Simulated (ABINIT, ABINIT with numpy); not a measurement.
# Zero-point renormalisation of the gap of SiC (Moissanite 3C) by perturbation theory, part 2 of 3

How far do phonons shift the band edges of SiC (Moissanite 3C), and how fast does the sum over wavevectors converge?

ABINIT 10.8.3; DFT PBE, scalar-relativistic, plane waves, PseudoDojo norm-conserving pseudopotentials.

So far. Step 3 (Linear response on the coarse mesh): The ε∞ is isotropic, 7.06. Step 6 (Self-energy, k-mesh 8×8×8, fine mesh 8×8×8): On the mass shell the zero-point shift moves by +83 meV from the mesh before.

## (7) Self-energy on 8×8×8, no Fröhlich term, k-mesh 8×8×8, fine mesh 8×8×8

eph_q8-nofrohl.abi

```
# electron-phonon self-energy
optdriver 7
eph_task 4
getddb_filepath "merged_DDB"
getdvdb_filepath "merged_DVDB"
getwfk_filepath "nscf8_14o_WFK"
getpot_filepath "gso_POT"
ddb_ngqpt 4 4 4
eph_ngqpt_fine 8 8 8
eph_stern 1
eph_intmeth 1
zcut 0.01 eV
tmesh 0.0 100.0 9
gw_qprange 0
symsigma 1
eph_frohl_ntheta 0
nfreqsp 241
freqspmax 2.4 eV
prtphdos 0
mixprec 1
boxcutmin 1.1
tolwfr 1.0d-14

# basis, mesh and filling
ecut 41.0
ngkpt 8 8 8
nshiftk 1
shiftk 0.0 0.0 0.0
istwfk *1
occopt 1
nband 14
nstep 100
diemac 9.0
prtebands 0
prtgsr 0

# cell and atoms
acell 3*1.0 Angstrom
rprim 
    -2.179 0.0 2.179
    0.0 2.179 2.179
    -2.179 2.179 0.0
ntypat 2
znucl 14 6
natom 2
typat 1 2
xred 
    0.0 0.0 0.0
    0.25 0.25 0.25
pp_dirpath "./pseudo"
pseudos "Si.upf, C.upf"
```

Run with:

```sh
OMP_NUM_THREADS=1 mpirun -n 5 abinit eph_q8-nofrohl.abi > eph_q8-nofrohl.log
```

Log:

```text
- input  file    -> eph_q8-nofrohl.abi
- output file    -> eph_q8-nofrohl.abo
- root for input  files -> eph_q8-nofrohli
- root for output files -> eph_q8-nofrohlo

 Symmetries : space group F-4 3 m (#216); Bravais cF (face-center cubic)
================================================================================
 Values of the parameters that define the memory need of the present run
     intxc =       0    ionmov =       0      iscf =       7    lmnmax =       6
     lnmax =       6     mgfft =      20  mpssoang =       3    mqgrid =    3001
[...]
tolwfr      1.00000000E-14
            tmesh      0.00000000E+00  1.00000000E+02  9.00000000E+00
            typat      1  2
           xangst      0.0000000000E+00  0.0000000000E+00  0.0000000000E+00
[...]
xcart      0.0000000000E+00  0.0000000000E+00  0.0000000000E+00
                      -2.0588566142E+00  2.0588566142E+00  2.0588566142E+00
             xred      0.0000000000E+00  0.0000000000E+00  0.0000000000E+00
                       2.5000000000E-01  2.5000000000E-01  2.5000000000E-01
             zcut      3.67493222E-04 Hartree
            znucl       14.00000    6.00000

================================================================================
```

Run time: 29 s. Hardware: 5 MPI ranks of Intel Xeon at 2.80GHz (Skylake/Cascade Lake), shared host; peak memory 0.1 GiB; 46 s of CPU time.

Numbers from this step:

```yaml
zero_point_shift_linearised: -111 meV
zero_point_shift_on_the_mass_shell: -125 meV
valence_shift: 84 meV, on the mass shell, 0 K
conduction_shift: -41 meV, on the mass shell, 0 K
gap_shift_at_300_k: -148 meV
```

Bands 1 to 4 are filled; E_QP and Z are left blank where the level sits near a pole and the linearised equation fails. Self energy, by row:

```csv
T (K),k1,k2,k3,band,E_KS (eV),E_QP (eV),E_QP - E_KS (eV),Re Sigma(E_KS) (eV),Im Sigma(E_KS) (eV),Z,Fan-Migdal (eV),Debye-Waller (eV)
0,0,0,0,2,6.834,6.907,0.073,0.084,-0.002,0.864,-1.356,1.44
0,0,0,0,3,6.834,6.907,0.073,0.084,-0.002,0.864,-1.356,1.44
0,0,0,0,4,6.834,6.907,0.073,0.084,-0.002,0.864,-1.356,1.44
0,0,0,0,5,13.06,12.98,-0.082,-0.116,-0.004,0.71,-0.378,0.262
300,0,0,0,2,6.834,6.918,0.083,0.1,-0.002,0.829,-1.783,1.883
300,0,0,0,3,6.834,6.918,0.083,0.1,-0.002,0.829,-1.783,1.883
300,0,0,0,4,6.834,6.918,0.083,0.1,-0.002,0.829,-1.783,1.883
300,0,0,0,5,13.06,12.96,-0.1,-0.149,-0.007,0.672,-0.493,0.344
600,0,0,0,2,6.834,6.94,0.106,0.151,-0.004,0.701,-2.748,2.899
600,0,0,0,3,6.834,6.94,0.106,0.151,-0.004,0.701,-2.748,2.899
600,0,0,0,4,6.834,6.94,0.106,0.151,-0.004,0.701,-2.748,2.899
600,0,0,0,5,13.06,12.9,-0.156,-0.234,-0.021,0.668,-0.764,0.531
0,0.5,0.5,0,3,3.643,-,-,-0.008,-0.039,-,-0.891,0.883
0,0.5,0.5,0,4,3.643,-,-,-0.008,-0.039,-,-0.891,0.883
0,0.5,0.5,0,5,8.196,8.159,-0.038,-0.041,-0.001,0.914,-0.112,0.071
300,0.5,0.5,0,3,3.643,-,-,-0.006,-0.044,-,-1.165,1.159
300,0.5,0.5,0,4,3.643,-,-,-0.006,-0.044,-,-1.165,1.159
300,0.5,0.5,0,5,8.196,8.153,-0.044,-0.048,-0.001,0.903,-0.15,0.102
600,0.5,0.5,0,3,3.643,-,-,0.003,-0.059,-,-1.784,1.787
600,0.5,0.5,0,4,3.643,-,-,0.003,-0.059,-,-1.784,1.787
600,0.5,0.5,0,5,8.196,8.137,-0.06,-0.069,-0.002,0.865,-0.237,0.168
```

Non-adiabatic Allen-Heine-Cardona theory, fixed cell. Shift of the fundamental gap, on the mass shell against temperature:

```csv
temperature (K),"shift of the fundamental gap, on the mass shell (meV)"
0,-125
100,-127
200,-134
300,-148
400,-169
500,-193
600,-220
700,-249
800,-280
```

This run: without the analytic Froehlich term at the zone centre.

Side by side:

| quantity | this run | reference run on the same mesh | difference |
| --- | --- | --- | --- |
| zero-point shift on the mass shell (meV) | -125 | -197 | 72 |
| valence shift (meV, on the mass shell, 0 K) | 84 | 119 | -35 |
| conduction shift (meV, on the mass shell, 0 K) | -41 | -78 | 37 |
| gap shift at 300 K (meV) | -148 | -220 | 72 |

The two runs differ clearly in the conduction shift: -41 meV, on the mass shell, 0 K against -78 meV, on the mass shell, 0 K.

## (8) Convergence with the mesh

This step: DFT PBE, scalar-relativistic, plane waves, PseudoDojo norm-conserving pseudopotentials (ABINIT with numpy post-processing).

Hardware: a CPU of Intel Xeon at 2.80GHz (Skylake/Cascade Lake), shared host.

Fundamental gap on each mesh; potentials interpolated from the coarse mesh. Series, by row:

| mesh of the sum | Kohn-Sham gap (eV) | zero-point shift, linearised quasiparticle equation (meV) | zero-point shift on the mass shell (meV) | the same without the Froehlich term at the zone centre (meV) | shift at 300 K on the mass shell (meV) | CPU time with the phonons (s) |
| --- | --- | --- | --- | --- | --- | --- |
| 4x4x4 | 1.362 | -205 | -280 | -150 | -297 | 8002 |
| 8x8x8 | 1.362 | -174 | -197 | -125 | -220 | 8042 |

## (9) Self-energy on 4×4×4, no Sternheimer term, sternheimer 0

In this try the input is made faulty on purpose, to show what that does.

This step: DFT PBE, scalar-relativistic, plane waves, PseudoDojo norm-conserving pseudopotentials (ABINIT 10.8.3).

eph_q4-nostern.abi, as its differences from eph_q8-nofrohl.abi of step 7:

```diff
@@ -5,7 +5,7 @@
 getdvdb_filepath "merged_DVDB"
-getwfk_filepath "nscf8_14o_WFK"
+getwfk_filepath "nscf4_14o_WFK"
 getpot_filepath "gso_POT"
 ddb_ngqpt 4 4 4
-eph_ngqpt_fine 8 8 8
-eph_stern 1
+eph_ngqpt_fine 4 4 4
+eph_stern 0
 eph_intmeth 1
@@ -15,3 +15,3 @@
 symsigma 1
-eph_frohl_ntheta 0
+eph_frohl_ntheta 12
 nfreqsp 241
@@ -25,3 +25,3 @@
 ecut 41.0
-ngkpt 8 8 8
+ngkpt 4 4 4
 nshiftk 1
```

Run with:

```sh
OMP_NUM_THREADS=1 mpirun -n 5 abinit eph_q4-nostern.abi > eph_q4-nostern.log
```

Log:

```text
- input  file    -> eph_q4-nostern.abi
- output file    -> eph_q4-nostern.abo
- root for input  files -> eph_q4-nosterni
- root for output files -> eph_q4-nosterno

 Symmetries : space group F-4 3 m (#216); Bravais cF (face-center cubic)
================================================================================
 Values of the parameters that define the memory need of the present run
     intxc =       0    ionmov =       0      iscf =       7    lmnmax =       6
     lnmax =       6     mgfft =      20  mpssoang =       3    mqgrid =    3001
[...]
tolwfr      1.00000000E-14
            tmesh      0.00000000E+00  1.00000000E+02  9.00000000E+00
            typat      1  2
           xangst      0.0000000000E+00  0.0000000000E+00  0.0000000000E+00
[...]
xcart      0.0000000000E+00  0.0000000000E+00  0.0000000000E+00
                      -2.0588566142E+00  2.0588566142E+00  2.0588566142E+00
             xred      0.0000000000E+00  0.0000000000E+00  0.0000000000E+00
                       2.5000000000E-01  2.5000000000E-01  2.5000000000E-01
             zcut      3.67493222E-04 Hartree
            znucl       14.00000    6.00000

================================================================================
```

Wall time 13 s (5 MPI ranks); peak memory 0.08 GiB; 19 s of CPU time.

Numbers from this step:

```
zero-point shift, linearised       : -224 meV
zero-point shift on the mass shell : -306 meV
valence shift                      : 160 meV, on the mass shell, 0 K
conduction shift                   : -146 meV, on the mass shell, 0 K
Z of the valence top               : 0.796
Z of the conduction bottom         : 0.662
gap shift at 300 K                 : -327 meV
```

Bands 1 to 4 are filled; E_QP and Z are left blank where the level sits near a pole and the linearised equation fails. Self energy, by row:

```
T (K)   k1   k2  k3  band  E_KS (eV)  E_QP (eV)  E_QP - E_KS (eV)  Re Sigma(E_KS) (eV)  Im Sigma(E_KS) (eV)      Z  Fan-Migdal (eV)  Debye-Waller (eV)
    0    0    0   0     2      6.834      6.961             0.127                 0.16               -0.001  0.796            0.052              0.108
    0    0    0   0     3      6.834      6.961             0.127                 0.16               -0.001  0.796            0.052              0.108
    0    0    0   0     4      6.834      6.961             0.127                 0.16               -0.001  0.796            0.052              0.108
    0    0    0   0     5      13.06      12.97            -0.088               -0.136               -0.006  0.646           -0.086              -0.05
  300    0    0   0     2      6.834      6.969             0.134                0.172               -0.001  0.783            0.035              0.136
  300    0    0   0     3      6.834      6.969             0.134                0.172               -0.001  0.783            0.035              0.136
  300    0    0   0     4      6.834      6.969             0.134                0.172               -0.001  0.783            0.035              0.136
  300    0    0   0     5      13.06      12.96            -0.097               -0.159               -0.008  0.607           -0.091             -0.068
  600    0    0   0     2      6.834      6.989             0.155                0.213               -0.001  0.727            0.006              0.207
  600    0    0   0     3      6.834      6.989             0.155                0.213               -0.001  0.727            0.006              0.207
  600    0    0   0     4      6.834      6.989             0.155                0.213               -0.001  0.727            0.006              0.207
  600    0    0   0     5      13.06          -                 -               -0.228               -0.023      -           -0.118              -0.11
    0  0.5  0.5   0     3      3.643      3.747             0.103                0.126               -0.002   0.82            0.046               0.08
    0  0.5  0.5   0     4      3.643      3.747             0.103                0.126               -0.002   0.82            0.046               0.08
    0  0.5  0.5   0     5      8.196      8.099            -0.097               -0.146               -0.005  0.662           -0.118             -0.028
  300  0.5  0.5   0     3      3.643      3.754             0.111                0.141               -0.002  0.786            0.037              0.104
  300  0.5  0.5   0     4      3.643      3.754             0.111                0.141               -0.002  0.786            0.037              0.104
  300  0.5  0.5   0     5      8.196      8.098            -0.099               -0.155               -0.006  0.638           -0.117             -0.038
  600  0.5  0.5   0     3      3.643      3.766             0.123                0.182               -0.005  0.673            0.022               0.16
  600  0.5  0.5   0     4      3.643      3.766             0.123                0.182               -0.005  0.673            0.022               0.16
  600  0.5  0.5   0     5      8.196      8.098            -0.098               -0.178               -0.008  0.553           -0.117             -0.061
```

Non-adiabatic Allen-Heine-Cardona theory, fixed cell. Table of shift of the fundamental gap, on the mass shell by temperature:

```
temperature (K)  shift of the fundamental gap, on the mass shell (meV)
              0                                                   -306
            100                                                   -307
            200                                                   -313
            300                                                   -327
            400                                                   -345
            500                                                   -367
            600                                                   -391
            700                                                   -417
            800                                                   -444
```

This run: no Sternheimer term with few empty bands.

The setting is unsound, so these numbers are not to be trusted.

Side by side:

```
                                      quantity  this run  reference run on the same mesh  difference
      zero-point shift on the mass shell (meV)      -306                            -280         -26
   valence shift (meV, on the mass shell, 0 K)       160                             141          19
conduction shift (meV, on the mass shell, 0 K)      -146                            -139          -7
                      gap shift at 300 K (meV)      -327                            -297         -30
```

One result that differs is the valence shift, 160 meV, on the mass shell, 0 K against 141 meV, on the mass shell, 0 K.

## (10) Self-energy on 4×4×4, broadening 1 meV, zcut 0.001 eV

eph_q4-zcut1.abi, as its differences from eph_q4-nostern.abi of step 9:

```diff
@@ -9,5 +9,5 @@
 eph_ngqpt_fine 4 4 4
-eph_stern 0
+eph_stern 1
 eph_intmeth 1
-zcut 0.01 eV
+zcut 0.001 eV
 tmesh 0.0 100.0 9
```

Run with:

```sh
OMP_NUM_THREADS=1 mpirun -n 5 abinit eph_q4-zcut1.abi > eph_q4-zcut1.log
```

Log:

```text
- input  file    -> eph_q4-zcut1.abi
- output file    -> eph_q4-zcut1.abo
- root for input  files -> eph_q4-zcut1i
- root for output files -> eph_q4-zcut1o

 Symmetries : space group F-4 3 m (#216); Bravais cF (face-center cubic)
================================================================================
 Values of the parameters that define the memory need of the present run
     intxc =       0    ionmov =       0      iscf =       7    lmnmax =       6
     lnmax =       6     mgfft =      20  mpssoang =       3    mqgrid =    3001
[...]
tolwfr      1.00000000E-14
            tmesh      0.00000000E+00  1.00000000E+02  9.00000000E+00
            typat      1  2
           xangst      0.0000000000E+00  0.0000000000E+00  0.0000000000E+00
[...]
xcart      0.0000000000E+00  0.0000000000E+00  0.0000000000E+00
                      -2.0588566142E+00  2.0588566142E+00  2.0588566142E+00
             xred      0.0000000000E+00  0.0000000000E+00  0.0000000000E+00
                       2.5000000000E-01  2.5000000000E-01  2.5000000000E-01
             zcut      3.67493222E-05 Hartree
            znucl       14.00000    6.00000

================================================================================
```

Elapsed: 18 s, on 5 MPI ranks; peak memory 0.08 GiB; 39 s of CPU time.

Numbers from this step:

```yaml
zero_point_shift_linearised: -203 meV
zero_point_shift_on_the_mass_shell: -280 meV
valence_shift: 141 meV, on the mass shell, 0 K
conduction_shift: -139 meV, on the mass shell, 0 K
z_of_the_valence_top: 0.792
z_of_the_conduction_bottom: 0.651
gap_shift_at_300_k: -297 meV
```

Bands 1 to 4 are filled; E_QP and Z are left blank where the level sits near a pole and the linearised equation fails. Self energy, by row:

| T (K) | k1 | k2 | k3 | band | E_KS (eV) | E_QP (eV) | E_QP - E_KS (eV) | Re Sigma(E_KS) (eV) | Im Sigma(E_KS) (eV) | Z | Fan-Migdal (eV) | Debye-Waller (eV) |
| --- | --- | --- | --- | --- | --- | --- | --- | --- | --- | --- | --- | --- |
| 0 | 0 | 0 | 0 | 2 | 6.834 | 6.946 | 0.112 | 0.141 | 0 | 0.792 | -1.271 | 1.413 |
| 0 | 0 | 0 | 0 | 3 | 6.834 | 6.946 | 0.112 | 0.141 | 0 | 0.792 | -1.271 | 1.413 |
| 0 | 0 | 0 | 0 | 4 | 6.834 | 6.946 | 0.112 | 0.141 | 0 | 0.792 | -1.271 | 1.413 |
| 0 | 0 | 0 | 0 | 5 | 13.06 | 12.97 | -0.084 | -0.131 | -0.001 | 0.643 | -0.388 | 0.257 |
| 300 | 0 | 0 | 0 | 2 | 6.834 | 6.954 | 0.12 | 0.153 | 0 | 0.779 | -1.628 | 1.781 |
| 300 | 0 | 0 | 0 | 3 | 6.834 | 6.954 | 0.12 | 0.153 | 0 | 0.779 | -1.628 | 1.781 |
| 300 | 0 | 0 | 0 | 4 | 6.834 | 6.954 | 0.12 | 0.153 | 0 | 0.779 | -1.628 | 1.781 |
| 300 | 0 | 0 | 0 | 5 | 13.06 | 12.97 | -0.084 | -0.156 | -0.001 | 0.542 | -0.481 | 0.325 |
| 600 | 0 | 0 | 0 | 2 | 6.834 | 6.972 | 0.138 | 0.191 | 0 | 0.723 | -2.508 | 2.699 |
| 600 | 0 | 0 | 0 | 3 | 6.834 | 6.972 | 0.138 | 0.191 | 0 | 0.723 | -2.508 | 2.699 |
| 600 | 0 | 0 | 0 | 4 | 6.834 | 6.972 | 0.138 | 0.191 | 0 | 0.723 | -2.508 | 2.699 |
| 600 | 0 | 0 | 0 | 5 | 13.06 | - | - | -0.234 | -0.003 | - | -0.728 | 0.494 |
| 0 | 0.5 | 0.5 | 0 | 3 | 3.643 | 3.724 | 0.081 | 0.099 | 0 | 0.817 | -0.767 | 0.866 |
| 0 | 0.5 | 0.5 | 0 | 4 | 3.643 | 3.724 | 0.081 | 0.099 | 0 | 0.817 | -0.767 | 0.866 |
| 0 | 0.5 | 0.5 | 0 | 5 | 8.196 | 8.106 | -0.091 | -0.139 | -0.001 | 0.651 | -0.208 | 0.069 |
| 300 | 0.5 | 0.5 | 0 | 3 | 3.643 | 3.729 | 0.086 | 0.11 | 0 | 0.783 | -0.986 | 1.095 |
| 300 | 0.5 | 0.5 | 0 | 4 | 3.643 | 3.729 | 0.086 | 0.11 | 0 | 0.783 | -0.986 | 1.095 |
| 300 | 0.5 | 0.5 | 0 | 5 | 8.196 | 8.106 | -0.09 | -0.144 | -0.001 | 0.627 | -0.24 | 0.096 |
| 600 | 0.5 | 0.5 | 0 | 3 | 3.643 | 3.736 | 0.092 | 0.138 | 0 | 0.667 | -1.526 | 1.664 |
| 600 | 0.5 | 0.5 | 0 | 4 | 3.643 | 3.736 | 0.092 | 0.138 | 0 | 0.667 | -1.526 | 1.664 |
| 600 | 0.5 | 0.5 | 0 | 5 | 8.196 | 8.11 | -0.087 | -0.16 | -0.001 | 0.541 | -0.315 | 0.155 |

Non-adiabatic Allen-Heine-Cardona theory, fixed cell. Shift of the fundamental gap, on the mass shell against temperature:

```
temperature (K)  shift of the fundamental gap, on the mass shell (meV)
              0                                                   -280
            100                                                   -281
            200                                                   -287
            300                                                   -297
            400                                                   -313
            500                                                   -331
            600                                                   -351
            700                                                   -372
            800                                                   -393
```

This run: changed: zcut 0.001 eV.

(Part 2 of 3 ends here.)

[Launcher and loader lines and one remark on files are left out of these logs.]

[Logs are printed without paths, hosts, clocks, repeated set-up lines and the standing remarks that a program may print on its own settings, such as how far it seeks lower states.]

[Hosts, paths, dates, database ids (printed as entryN), source tags and the programs' standing remarks are cut or masked in the printed files.]
